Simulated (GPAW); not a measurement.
# O K ELNES/XANES of MnH2O2 (Cm) from DFT, part 3 of 4

Aim: the near-edge shape at the O K edge of MnH2O2 (Cm), and what the core hole does to it.

GPAW 26.7.0; X-ray absorption from dipole matrix elements to empty bands, plane-wave PAW LDA+U.

So far. Step 4 (Spectrum without a core hole, O atom 5): Main maxima below 24 eV (height): 3.3 eV (1.25), 7.2 eV (2.33), 10.1 eV (1.35), 13.3 eV (0.82) and 21.6 eV (1.04). 

## (6) Spectrum with FCH, O atom 3

The holes are 5.7 Å apart. In GPAW the data set carries the hole's charge, so charge=0 means a charged cell and charge=-1 a neutral one. The excited electron is left out and a uniform background balances the charge. After the field has converged, empty bands are computed with the density fixed and the dipole matrix elements are summed.

xas.py

```python
import numpy as np
from ase import Atoms
from ase.parallel import parprint, paropen
from gpaw import GPAW, PW, FermiDirac, Mixer, MixerDif, setup_paths
from gpaw.test import gen
setup_paths.insert(0, '.')
gen('O', name='fch1s', xcname='LDA', corehole=(1, 0, 1), write_xml=True)
from gpaw.mpi import world
world.barrier()

atoms = Atoms('Mn4O8H8',
    cell=[[-2.86188886, -1.65858663, -4.62648823],
     [-2.87922404, 1.65858663, 4.62648823],
     [0, 6.63434651, 0]],
    scaled_positions=[[0.07597355, 0.09823081, 0.99443569],
     [0.07597355, 0.09823081, 0.49443569],
     [0.57597355, 0.59823081, 0.74443569],
     [0.57597355, 0.59823081, 0.24443569],
     [0.35947691, 0.14971088, 0.80244151],
     [0.35947691, 0.14971088, 0.30244151],
     [0.85947692, 0.64971088, 0.55244151],
     [0.85947692, 0.64971088, 0.05244151],
     [0.29380533, 0.54767721, 0.93653203],
     [0.29380533, 0.54767721, 0.43653203],
     [0.79380533, 0.04767721, 0.68653203],
     [0.79380533, 0.04767721, 0.18653203],
     [0.46509624, 0.04622878, 0.85471686],
     [0.46509624, 0.04622878, 0.35471686],
     [0.96509624, 0.54622878, 0.60471686],
     [0.96509624, 0.54622878, 0.10471687],
     [0.18986416, 0.6527645, 0.88427491],
     [0.18986416, 0.6527645, 0.38427491],
     [0.68986416, 0.1527645, 0.63427491],
     [0.68986416, 0.1527645, 0.13427491]],
    magmoms=[4.0, 4.0, -4.0, -4.0, 0.0, 0.0, 0.0, 0.0, 0.0, 0.0, 0.0, 0.0, 0.0, 0.0, 0.0, 0.0, 0.0, 0.0, 0.0, 0.0],
    pbc=True)
atoms.calc = calc = GPAW(legacy_gpaw=True, mode=PW(500), xc='LDA', setups={'Mn': ':d,3.9', 4: 'fch1s'},
    kpts={'size': (3, 3, 2), 'gamma': True}, occupations=FermiDirac(0.02),
    charge=0, mixer=MixerDif(0.05, 8, 50), maxiter=150,
    convergence={'density': 0.0001}, txt='scf.txt')
energy = atoms.get_potential_energy() + calc.get_reference_energy()
ef = calc.get_fermi_level()
out = dict(energy=energy, fermi=ef, forces=atoms.get_forces().tolist(), magmoms=atoms.get_magnetic_moments().tolist())
parprint(f'all-electron energy {energy:.4f} eV, Fermi level {ef:.4f} eV')
ev = np.array([[calc.get_eigenvalues(k, s) for k in range(len(calc.get_ibz_k_points()))] for s in range(calc.get_number_of_spins())])
out['homo'], out['lumo'], out['counts'] = ev[ev < ef].max(), ev[ev > ef].min(), sorted(set((ev < ef).sum((0, 2)).tolist()))
out['filled'] = (ev[:, 0] < ef).sum(1).tolist()

from ase.units import Ha
from gpaw.xas import dipole_matrix_elements
nb = int(calc.get_number_of_electrons() / 2) + 128
top, nb = nb, nb + 8 + nb // 12
nscf = calc.fixed_density(kpts={'size': (3, 3, 3), 'gamma': True}, nbands=nb,
    convergence={'bands': top, 'eigenstates': 1e-5}, maxiter=60, txt='nscf.txt')
cell = atoms.cell.array
ops = [cell.T @ U.T @ np.linalg.inv(cell.T) for U in nscf.wfs.kd.symmetry.op_scc]
filled = [58, 58]  # bands filled in the ground state, by spin
E = np.arange(-6, 34, 0.1)
fwhm = np.interp(E, [4, 25], [0.9, 3.5])
Y, X, zero, highest = 0, 0, 1e9, 1e9
for spin in range(nscf.get_number_of_spins()):
    wfs = nscf.wfs
    A = dipole_matrix_elements(wfs.setups[4])
    eps = np.zeros((wfs.kd.nibzkpts, nb))
    d = np.zeros((3, A.shape[1], wfs.kd.nibzkpts, nb), complex)
    for kpt in wfs.kpt_u:
        if kpt.s == spin and 4 in kpt.P_ani:
            eps[kpt.k] = kpt.eps_n * Ha
            d[:, :, kpt.k] = (kpt.weight * wfs.nspins / 2) ** 0.5 * np.inner(A, kpt.P_ani[4])
    world.sum(eps)
    world.sum(d)
    T = np.einsum('amkn,bmkn->abkn', d, d.conj()).real
    T = sum(np.einsum('ai,ijkn,bj->abkn', R, T, R) for R in ops) / len(ops)
    empty = np.ones_like(eps, bool) & (np.arange(nb) >= filled[spin])
    zero, highest = min(zero, eps[empty].min()), min(highest, eps[:, top - 1].min())
    lines = [(eps, T, empty)] if spin == 0 else lines + [(eps, T, empty)]
for eps, T, empty in lines:
    f = np.einsum('aakn->akn', T).reshape(3, -1)
    x = eps.ravel() - zero
    w = np.interp(x, E, fwhm) / 2.35482
    g = np.exp(-0.5 * ((E[:, None] - x) / w) ** 2) / (w * (2 * np.pi) ** 0.5)
    Y = Y + (f * empty.ravel()) @ g.T
    X = X + (f * ~empty.ravel()) @ g.T
out.update(E=E.round(2).tolist(), xas=Y.tolist(), xes=X.tolist(), zero=zero, valid=highest - zero, nk=len(eps), nb=nb)
for i in range(0, len(E), 10):
    parprint(f'{E[i]:7.2f}', *(f'{v:10.3e}' for v in Y[:, i]))
import json
with paropen('out.json', 'w') as f:
    json.dump(out, f)
```

On the command line:

```
$ OMP_NUM_THREADS=1 mpirun -n 4 gpaw python xas.py
```

Numbers of over 12 decimals in the logs are rounded to 6 here.

The log of the run:

```text
Input parameters:
  convergence: {density: 0.0001}
  kpts: {gamma: True,
         size: (3, 3, 2)}
  maxiter: 150
  mixer: {backend: pulay,
          beta: 0.05,
          method: difference,
          nmaxold: 8,
          weight: 50}
  mode: {ecut: 500.0,
         name: pw}
  occupations: {fixmagmom: False,
                name: fermi-dirac,
                width: 0.02}
  setups: {4: fch1s,
           Mn: :d,3.9}

Initialize ...

[... PAW data sets ...]

Reference energy: -141591.517384  # eV

Spin-polarized calculation.
Initial magnetic moment: 0.000000

[... convergence settings ...]
Symmetries present (total): 1
  [... symmetry matrices ...]

18 k-points: 3 x 3 x 2 Monkhorst-Pack grid + [0.000000,0.000000,1/4]
10 k-points in the irreducible part of the Brillouin zone
       k-points in crystal coordinates                weights
   0:     0.00000000    0.00000000    0.00000000          1/18
   1:     0.00000000    0.00000000    0.50000000          1/18
   2:     0.00000000    0.33333333    0.00000000          2/18
   3:     0.00000000    0.33333333    0.50000000          2/18
   4:     0.33333333   -0.33333333    0.00000000          2/18
   5:     0.33333333   -0.33333333    0.50000000          2/18
   6:     0.33333333    0.00000000    0.00000000          2/18
   7:     0.33333333    0.00000000    0.50000000          2/18
   8:     0.33333333    0.33333333    0.00000000          2/18
   9:     0.33333333    0.33333333    0.50000000          2/18

Wave functions: Plane wave expansion
  Cutoff energy: 500.000 eV
  Number of coefficients (min, max): 4448, 4502
  Pulay-stress correction: 0.000000 eV/Ang^3 (de/decut=0.000000)
  Using FFTW library
  Wavefunction extrapolation:
    Improved wavefunction reuse through dual PAW basis

Occupation numbers: Fermi-Dirac:
  width: 0.0200  # eV

Eigensolver
   Davidson(niter=2)

Densities:
  Coarse grid: 30*30*35 grid
  Fine grid: 60*60*70 grid
  Total Charge: 1.000000

Density mixing:
  Method: difference
  Backend: pulay
  Linear mixing parameter: 0.05
  old densities: 8
  Width of damping distribution: 1.1
  Damping of long wavelength oscillations: 50

[... Hamiltonian set-up ...]
Number of atoms: 20
Number of atomic orbitals: 92
Number of bands in calculation: 74
Number of valence electrons: 116
Bands to converge: occupied

... initialized

Initializing position-dependent things.

Density initialized from atomic densities
Creating initial wave functions:
  74 bands from LCAO basis set

                H
                O
              H      Mn
             MO

                 O Mn
         O Mn    H
         H     O
       O      HH
       H      O
            H
            O

Atomic positions and initial magnetic moments

Positions:
   0 Mn    -0.500256    6.634347    0.102973    ( 0.0000,  0.0000,  4.0000)
   1 Mn    -0.500256    3.317173    0.102973    ( 0.0000,  0.0000,  4.0000)
   2 Mn    -3.370813    4.975760    0.102973    ( 0.0000,  0.0000, -4.0000)
   3 Mn    -3.370813    1.658587    0.102973    ( 0.0000,  0.0000, -4.0000)
   4 O     -1.459834    4.975760   -0.970480    ( 0.0000,  0.0000,  0.0000)
   5 O     -1.459834    1.658587   -0.970480    ( 0.0000,  0.0000,  0.0000)
   6 O     -4.330391    3.317173   -0.970480    ( 0.0000,  0.0000,  0.0000)
[...]
17 H     -2.422825    3.317173    2.141603    ( 0.0000,  0.0000,  0.0000)
  18 H     -2.414158    3.317173   -2.484885    ( 0.0000,  0.0000,  0.0000)
  19 H     -2.414158   -0.000000   -2.484885    ( 0.0000,  0.0000,  0.0000)

Unit cell:
           periodic     x           y           z      points  spacing
  1. axis:    yes   -2.861889   -1.658587   -4.626488    30     0.1625
  2. axis:    yes   -2.879224    1.658587    4.626488    30     0.1627
  3. axis:    yes    0.000000    6.634347    0.000000    35     0.1784

  Lengths:   5.687329   5.696072   6.634347
[...]
Total magnetic moment: (0.000000, 0.000000, -0.000000)
Local magnetic moments:
   0 Mn ( 0.000000,  0.000000,  4.512781)
   1 Mn ( 0.000000,  0.000000,  4.512806)
   2 Mn ( 0.000000,  0.000000, -4.505455)
   3 Mn ( 0.000000,  0.000000, -4.503996)
   4 O  ( 0.000000,  0.000000, -0.131645)
   5 O  ( 0.000000,  0.000000,  0.016122)
   6 O  ( 0.000000,  0.000000, -0.016127)
   7 O  ( 0.000000,  0.000000, -0.014567)
   8 O  ( 0.000000,  0.000000, -0.016087)
   9 O  ( 0.000000,  0.000000, -0.016297)
  10 O  ( 0.000000,  0.000000,  0.014553)
  11 O  ( 0.000000,  0.000000,  0.024595)
  12 H  ( 0.000000,  0.000000,  0.017745)
  13 H  ( 0.000000,  0.000000,  0.001140)
  14 H  ( 0.000000,  0.000000, -0.001169)
  15 H  ( 0.000000,  0.000000, -0.001149)
  16 H  ( 0.000000,  0.000000, -0.001095)
  17 H  ( 0.000000,  0.000000, -0.001092)
  18 H  ( 0.000000,  0.000000,  0.001301)
  19 H  ( 0.000000,  0.000000,  0.001169)

Energy contributions relative to reference atoms: (reference = -141591.517384)

Kinetic:       +149.305439
Potential:     -153.955747
External:        +0.000000
XC:            -158.395983
Entropy (-ST):   -0.000000
Local:           +0.315661
SIC:             +0.000000
--------------------------
Free energy:   -162.730630
Extrapolated:  -162.730630

Spin contamination: 10.127360 electrons
Showing only first 2 kpts
                      Up                     Down
 Kpt  Band  Eigenvalues  Occupancy  Eigenvalues  Occupancy
  0    56      2.72313    1.00000      3.15180    1.00000
  0    57      2.86802    1.00000      3.35748    1.00000
  0    58      4.80609    0.00000      4.75974    0.00000
  0    59      7.84526    0.00000      7.61787    0.00000

  1    56      2.78289    1.00000      3.12828    1.00000
  1    57      2.82560    1.00000      3.21599    1.00000
  1    58      6.14394    0.00000      6.04307    0.00000
  1    59      6.74255    0.00000      6.81273    0.00000

Fermi level: 4.33093

Gap: 1.187 eV
Transition (v -> c):
  (s=1, k=6, n=57, [0.33, 0.00, 0.00]) -> (s=1, k=0, n=58, [0.00, 0.00, 0.00])
Direct/indirect transitions are different
Direct gap: 1.402 eV
Transition at: (s=1, k=0, n=57, [0.00, 0.00, 0.00])

Forces in eV/Ang:
  0 Mn    0.78558    1.52923    0.89537
  1 Mn    0.70005   -1.52490    1.04750
  2 Mn   -1.47746   -0.13752    0.93659
  3 Mn   -0.07800    0.13354   -0.06408
  4 O     0.01593   -0.00274   -0.79362
  5 O     0.12061   -0.00028    0.89205
  6 O    -0.04232    0.42657    0.89993
[...]
17 H     0.05304    0.08028    0.86488
 18 H    -0.31702   -0.39761    0.74533
 19 H    -0.24487    0.39255    0.73787
Scalar-relativistic atomic LDA calculation for O (Oxygen, Z=8)
Core hole in 1s state (1s occupation: 1.0)
300 radial gridpoints.
|------------------------------------------------|
|------------------------------------------------|
[... the atom generator's iteration count ...]

Energy contributions:
-------------------------
Kinetic:      +54.046737
XC:            -5.876031
Potential:   -102.458324
-------------------------
Total:        -54.287618

state      eigenvalue         ekin         rmax
-----------------------------------------------
1s^1.0 :   -21.731873    30.611423        0.127
2s^2.0 :    -1.594915     4.066245        0.801
2p^4.0 :    -1.067100     3.825706        0.682
-----------------------------------------------
(units: Bohr and Hartree)

Generating PAW setup
Kinetic energy of the core from tauc = 30.636371
Cutoffs:
rc(s)=1.300
rc(p)=1.130
rc(d)=1.170
rc(vbar)=1.300
rc(comp)=1.260
rc(nct)=1.300

Kinetic energy of the core states: 30.611423
Charge: 1.0
Core electrons: 1.0
Valence electrons: 6.0
Pseudo-core charge: 0.000198
Shape function alpha=6.299
Pseudo-electron charge 5.280306
state    eigenvalue         norm
--------------------------------
2s(2) :    -1.594915     1.065643
*s    :    -0.594915
2p(4) :    -1.067100     0.787205
*p    :    -0.067100
*d    :     0.000000
--------------------------------

Diagonalizing with gridspacing h=0.050

state   all-electron     PAW
-------------------------------
2s:      -1.594915    -1.596334
2p:      -1.067100    -1.073375
*d:                   -0.060686
*f:                   -0.013559
-------------------------------
all-electron energy -141754.2480 eV, Fermi level 4.3309 eV
  -6.00  5.059e-62  1.066e-64  9.987e-60
  -5.00  1.141e-45  3.229e-48  2.339e-43
  -4.00  2.742e-32  1.046e-34  5.902e-30
  -3.00  7.016e-22  3.617e-24  1.609e-19
  -2.00  1.913e-14  1.377e-16  4.752e-12
  -1.00  5.588e-10  4.419e-11  1.527e-07
  -0.00  1.193e-07  4.067e-07  7.945e-06
[...]
31.00  8.217e-05  8.150e-05  1.072e-04
  32.00  8.679e-05  8.731e-05  1.240e-04
  33.00  9.009e-05  9.015e-05  1.318e-04
[key lines of the parts left out:]
Converged after 20 iterations.
Dipole moment: (18.473460, -7.089492, -19.971560) |e|*Ang
```

Wall time 3.7 min (4 MPI ranks of Arm Neoverse V2, shared host); peak memory 0.62 GiB; 15 min of CPU time.

The O K spectrum, O atom 3, full core hole (charged cell) (energy from the lowest empty level; intensity scaled to a mean of 1 over the first 20 eV; polarised curves are means over the symmetry-equivalent atoms):

| E (eV) | isotropic | ε ∥ x | ε ∥ y | ε ∥ z |
| --- | --- | --- | --- | --- |
| -2.0 | 0.00 | 0.00 | 0.00 | 0.00 |
| -1.4 | 0.00 | 0.00 | 0.00 | 0.00 |
| -0.8 | 0.00 | 0.00 | 0.00 | 0.00 |
| -0.2 | 0.01 | 0.00 | 0.00 | 0.04 |
| 0.4 | 0.08 | 0.01 | 0.02 | 0.21 |
| 1.0 | 0.49 | 0.09 | 0.08 | 1.30 |
| 1.6 | 0.93 | 0.15 | 0.12 | 2.50 |
| 2.2 | 0.93 | 0.41 | 0.51 | 1.87 |
| 2.8 | 1.64 | 1.68 | 1.50 | 1.74 |
| 3.4 | 1.76 | 1.47 | 1.60 | 2.19 |
| 4.0 | 2.16 | 1.27 | 1.52 | 3.70 |
| 4.6 | 2.63 | 1.69 | 1.84 | 4.38 |
| 5.2 | 2.01 | 1.60 | 1.41 | 3.01 |
| 5.8 | 1.86 | 1.72 | 1.40 | 2.46 |
| 6.4 | 1.76 | 1.64 | 1.55 | 2.09 |
| 7.0 | 1.48 | 1.31 | 1.43 | 1.69 |
| 7.6 | 1.26 | 1.06 | 1.23 | 1.50 |
| 8.2 | 1.06 | 0.89 | 0.99 | 1.32 |
| 8.8 | 0.86 | 0.73 | 0.74 | 1.11 |
| 9.4 | 0.76 | 0.63 | 0.58 | 1.06 |
| 10.0 | 0.77 | 0.64 | 0.57 | 1.09 |
| 10.6 | 0.74 | 0.64 | 0.59 | 0.99 |
| 11.2 | 0.64 | 0.60 | 0.57 | 0.74 |
| 11.8 | 0.57 | 0.62 | 0.59 | 0.50 |
| 12.4 | 0.60 | 0.75 | 0.70 | 0.34 |
| 13.0 | 0.65 | 0.87 | 0.82 | 0.27 |
| 13.6 | 0.65 | 0.85 | 0.85 | 0.26 |
| 14.2 | 0.59 | 0.70 | 0.77 | 0.30 |
| 14.8 | 0.52 | 0.53 | 0.61 | 0.40 |
| 15.4 | 0.48 | 0.42 | 0.46 | 0.57 |
| 16.0 | 0.51 | 0.39 | 0.39 | 0.76 |
| 16.6 | 0.59 | 0.43 | 0.40 | 0.96 |
| 17.2 | 0.69 | 0.48 | 0.45 | 1.14 |
| 17.8 | 0.77 | 0.51 | 0.49 | 1.30 |
| 18.4 | 0.83 | 0.53 | 0.53 | 1.44 |
| 19.0 | 0.88 | 0.56 | 0.58 | 1.51 |
| 19.6 | 0.93 | 0.63 | 0.65 | 1.49 |
| 20.2 | 0.96 | 0.74 | 0.75 | 1.40 |
| 20.8 | 0.99 | 0.87 | 0.86 | 1.24 |
| 21.4 | 1.00 | 0.98 | 0.97 | 1.05 |
| 22.0 | 0.99 | 1.06 | 1.04 | 0.85 |
| 22.6 | 0.96 | 1.11 | 1.09 | 0.67 |
| 23.2 | 0.92 | 1.12 | 1.11 | 0.54 |
| 23.8 | 0.89 | 1.11 | 1.11 | 0.44 |
| 24.4 | 0.86 | 1.09 | 1.09 | 0.40 |
| 25.0 | 0.84 | 1.05 | 1.06 | 0.40 |
| 25.6 | 0.83 | 1.02 | 1.03 | 0.43 |
| 26.2 | 0.82 | 0.97 | 0.99 | 0.49 |
| 26.8 | 0.80 | 0.91 | 0.94 | 0.55 |
| 27.4 | 0.77 | 0.84 | 0.87 | 0.61 |
| 28.0 | 0.73 | 0.76 | 0.78 | 0.65 |
| 28.6 | 0.68 | 0.68 | 0.70 | 0.67 |
| 29.2 | 0.65 | 0.63 | 0.63 | 0.68 |
| 29.8 | 0.63 | 0.60 | 0.59 | 0.69 |
| 30.4 | 0.64 | 0.60 | 0.59 | 0.73 |
| 31.0 | 0.67 | 0.61 | 0.60 | 0.80 |
| 31.6 | 0.71 | 0.63 | 0.63 | 0.87 |

Main maxima below 24 eV (height): 3.1 eV (1.83), 4.5 eV (2.67), 13.3 eV (0.66) and 21.3 eV (1.00). 

The hole costs E(hole) − E(ground) = 521.90 eV, and the lowest empty level of the hole cell on the spectrum's mesh lies at 4.76 eV, which puts the zero at 526.66 eV.

## (7) Spectrum with FCH, O atom 5

The holes are 5.7 Å apart. The excited electron is left out and a uniform background balances the charge. After the field has converged, empty bands are computed with the density fixed and the dipole matrix elements are summed.

xas.py, as its differences from that of step 6:

```diff
@@ -36,3 +36,3 @@
     pbc=True)
-atoms.calc = calc = GPAW(legacy_gpaw=True, mode=PW(500), xc='LDA', setups={'Mn': ':d,3.9', 4: 'fch1s'},
+atoms.calc = calc = GPAW(legacy_gpaw=True, mode=PW(500), xc='LDA', setups={'Mn': ':d,3.9', 8: 'fch1s'},
     kpts={'size': (3, 3, 2), 'gamma': True}, occupations=FermiDirac(0.02),
@@ -62,3 +62,3 @@
     wfs = nscf.wfs
-    A = dipole_matrix_elements(wfs.setups[4])
+    A = dipole_matrix_elements(wfs.setups[8])
     eps = np.zeros((wfs.kd.nibzkpts, nb))
@@ -66,5 +66,5 @@
     for kpt in wfs.kpt_u:
-        if kpt.s == spin and 4 in kpt.P_ani:
+        if kpt.s == spin and 8 in kpt.P_ani:
             eps[kpt.k] = kpt.eps_n * Ha
-            d[:, :, kpt.k] = (kpt.weight * wfs.nspins / 2) ** 0.5 * np.inner(A, kpt.P_ani[4])
+            d[:, :, kpt.k] = (kpt.weight * wfs.nspins / 2) ** 0.5 * np.inner(A, kpt.P_ani[8])
     world.sum(eps)
```

The log of the run:

```text
Input parameters:
  convergence: {density: 0.0001}
  kpts: {gamma: True,
         size: (3, 3, 2)}
  maxiter: 150
  mixer: {backend: pulay,
          beta: 0.05,
          method: difference,
          nmaxold: 8,
          weight: 50}
  mode: {ecut: 500.0,
         name: pw}
  occupations: {fixmagmom: False,
                name: fermi-dirac,
                width: 0.02}
  setups: {8: fch1s,
           Mn: :d,3.9}

[...]
2s:      -1.594915    -1.596334
2p:      -1.067100    -1.073375
*d:                   -0.060686
*f:                   -0.013559
-------------------------------
all-electron energy -141754.2810 eV, Fermi level 4.2682 eV
  -6.00  4.000e-64  1.331e-63  8.991e-60
  -5.00  9.549e-48  2.995e-47  2.025e-43
  -4.00  2.778e-34  7.170e-34  4.860e-30
  -3.00  1.177e-23  1.826e-23  1.250e-19
[...]
32.00  8.652e-05  8.675e-05  1.225e-04
  33.00  9.020e-05  9.038e-05  1.313e-04
[key lines of the parts left out:]
Converged after 22 iterations.
Dipole moment: (18.271308, -7.220517, -19.196485) |e|*Ang
Free energy:   -162.763640
Fermi level: 4.26821
```

Run time: 3.7 min. Hardware: 4 MPI ranks; peak memory 0.62 GiB.

The O K spectrum, O atom 5, full core hole (charged cell) (energy from the lowest empty level; intensity scaled to a mean of 1 over the first 20 eV; polarised curves are means over the symmetry-equivalent atoms):

| E (eV) | isotropic | ε ∥ x | ε ∥ y | ε ∥ z |
| --- | --- | --- | --- | --- |
| -2.00 | 0.00 | 0.00 | 0.00 | 0.00 |
| -1.25 | 0.00 | 0.00 | 0.00 | 0.00 |
| -0.50 | 0.00 | 0.00 | 0.00 | 0.01 |
| 0.25 | 0.04 | 0.00 | 0.01 | 0.10 |
| 1.00 | 0.38 | 0.08 | 0.07 | 1.00 |
| 1.75 | 0.96 | 0.15 | 0.14 | 2.60 |
| 2.50 | 1.12 | 0.78 | 0.90 | 1.68 |
| 3.25 | 1.84 | 1.86 | 1.62 | 2.02 |
| 4.00 | 2.00 | 1.27 | 1.46 | 3.26 |
| 4.75 | 2.60 | 1.69 | 1.86 | 4.26 |
| 5.50 | 1.93 | 1.63 | 1.40 | 2.76 |
| 6.25 | 1.82 | 1.69 | 1.50 | 2.27 |
| 7.00 | 1.53 | 1.37 | 1.42 | 1.80 |
| 7.75 | 1.24 | 1.05 | 1.19 | 1.48 |
| 8.50 | 0.99 | 0.82 | 0.93 | 1.24 |
| 9.25 | 0.78 | 0.64 | 0.66 | 1.06 |
| 10.00 | 0.76 | 0.62 | 0.58 | 1.08 |
| 10.75 | 0.73 | 0.63 | 0.59 | 0.97 |
| 11.50 | 0.60 | 0.60 | 0.57 | 0.65 |
| 12.25 | 0.58 | 0.70 | 0.65 | 0.39 |
| 13.00 | 0.65 | 0.86 | 0.81 | 0.28 |
| 13.75 | 0.65 | 0.84 | 0.85 | 0.26 |
| 14.50 | 0.57 | 0.64 | 0.73 | 0.34 |
| 15.25 | 0.49 | 0.45 | 0.52 | 0.50 |
| 16.00 | 0.51 | 0.39 | 0.40 | 0.74 |
| 16.75 | 0.61 | 0.43 | 0.41 | 0.98 |
| 17.50 | 0.72 | 0.49 | 0.47 | 1.21 |
| 18.25 | 0.82 | 0.52 | 0.53 | 1.40 |
| 19.00 | 0.88 | 0.56 | 0.58 | 1.51 |
| 19.75 | 0.93 | 0.64 | 0.67 | 1.49 |
| 20.50 | 0.98 | 0.79 | 0.80 | 1.35 |
| 21.25 | 1.00 | 0.94 | 0.93 | 1.13 |
| 22.00 | 0.99 | 1.06 | 1.03 | 0.88 |
| 22.75 | 0.95 | 1.12 | 1.08 | 0.66 |
| 23.50 | 0.91 | 1.13 | 1.09 | 0.50 |
| 24.25 | 0.87 | 1.11 | 1.08 | 0.41 |
| 25.00 | 0.84 | 1.07 | 1.05 | 0.40 |
| 25.75 | 0.82 | 1.02 | 1.01 | 0.44 |
| 26.50 | 0.81 | 0.96 | 0.96 | 0.51 |
| 27.25 | 0.78 | 0.87 | 0.89 | 0.59 |
| 28.00 | 0.74 | 0.77 | 0.79 | 0.65 |
| 28.75 | 0.68 | 0.68 | 0.69 | 0.68 |
| 29.50 | 0.64 | 0.61 | 0.61 | 0.69 |
| 30.25 | 0.63 | 0.60 | 0.59 | 0.72 |
| 31.00 | 0.67 | 0.61 | 0.60 | 0.79 |
| 31.75 | 0.72 | 0.63 | 0.63 | 0.88 |

Main maxima below 24 eV (height): 3.2 eV (1.85), 4.6 eV (2.68), 13.4 eV (0.66) and 21.4 eV (1.00). 

The hole costs E(hole) − E(ground) = 521.87 eV, and the lowest empty level of the hole cell on the spectrum's mesh lies at 4.68 eV, which puts the zero at 526.55 eV.

[end of part 3 of 4]

[Banner, clock and machine lines of the logs are left out without a mark of their own.]

[Logs are printed without paths, hosts, clocks, repeated set-up lines and the standing remarks that a program may print on its own settings, such as how far it seeks lower states.]

[Hosts, paths, dates, database ids (printed as entryN), source tags and the programs' standing remarks are cut or masked in the printed files.]

[Lists of maxima count a maximum above −3 eV only where it reaches 4 % of the highest in the window and stands out from its surroundings by 2 % of it (1.5 % where it reaches 55 %); shoulders and weaker maxima are passed over, and of the rest the first, up to two pre-edge ones and the few strongest are named.]
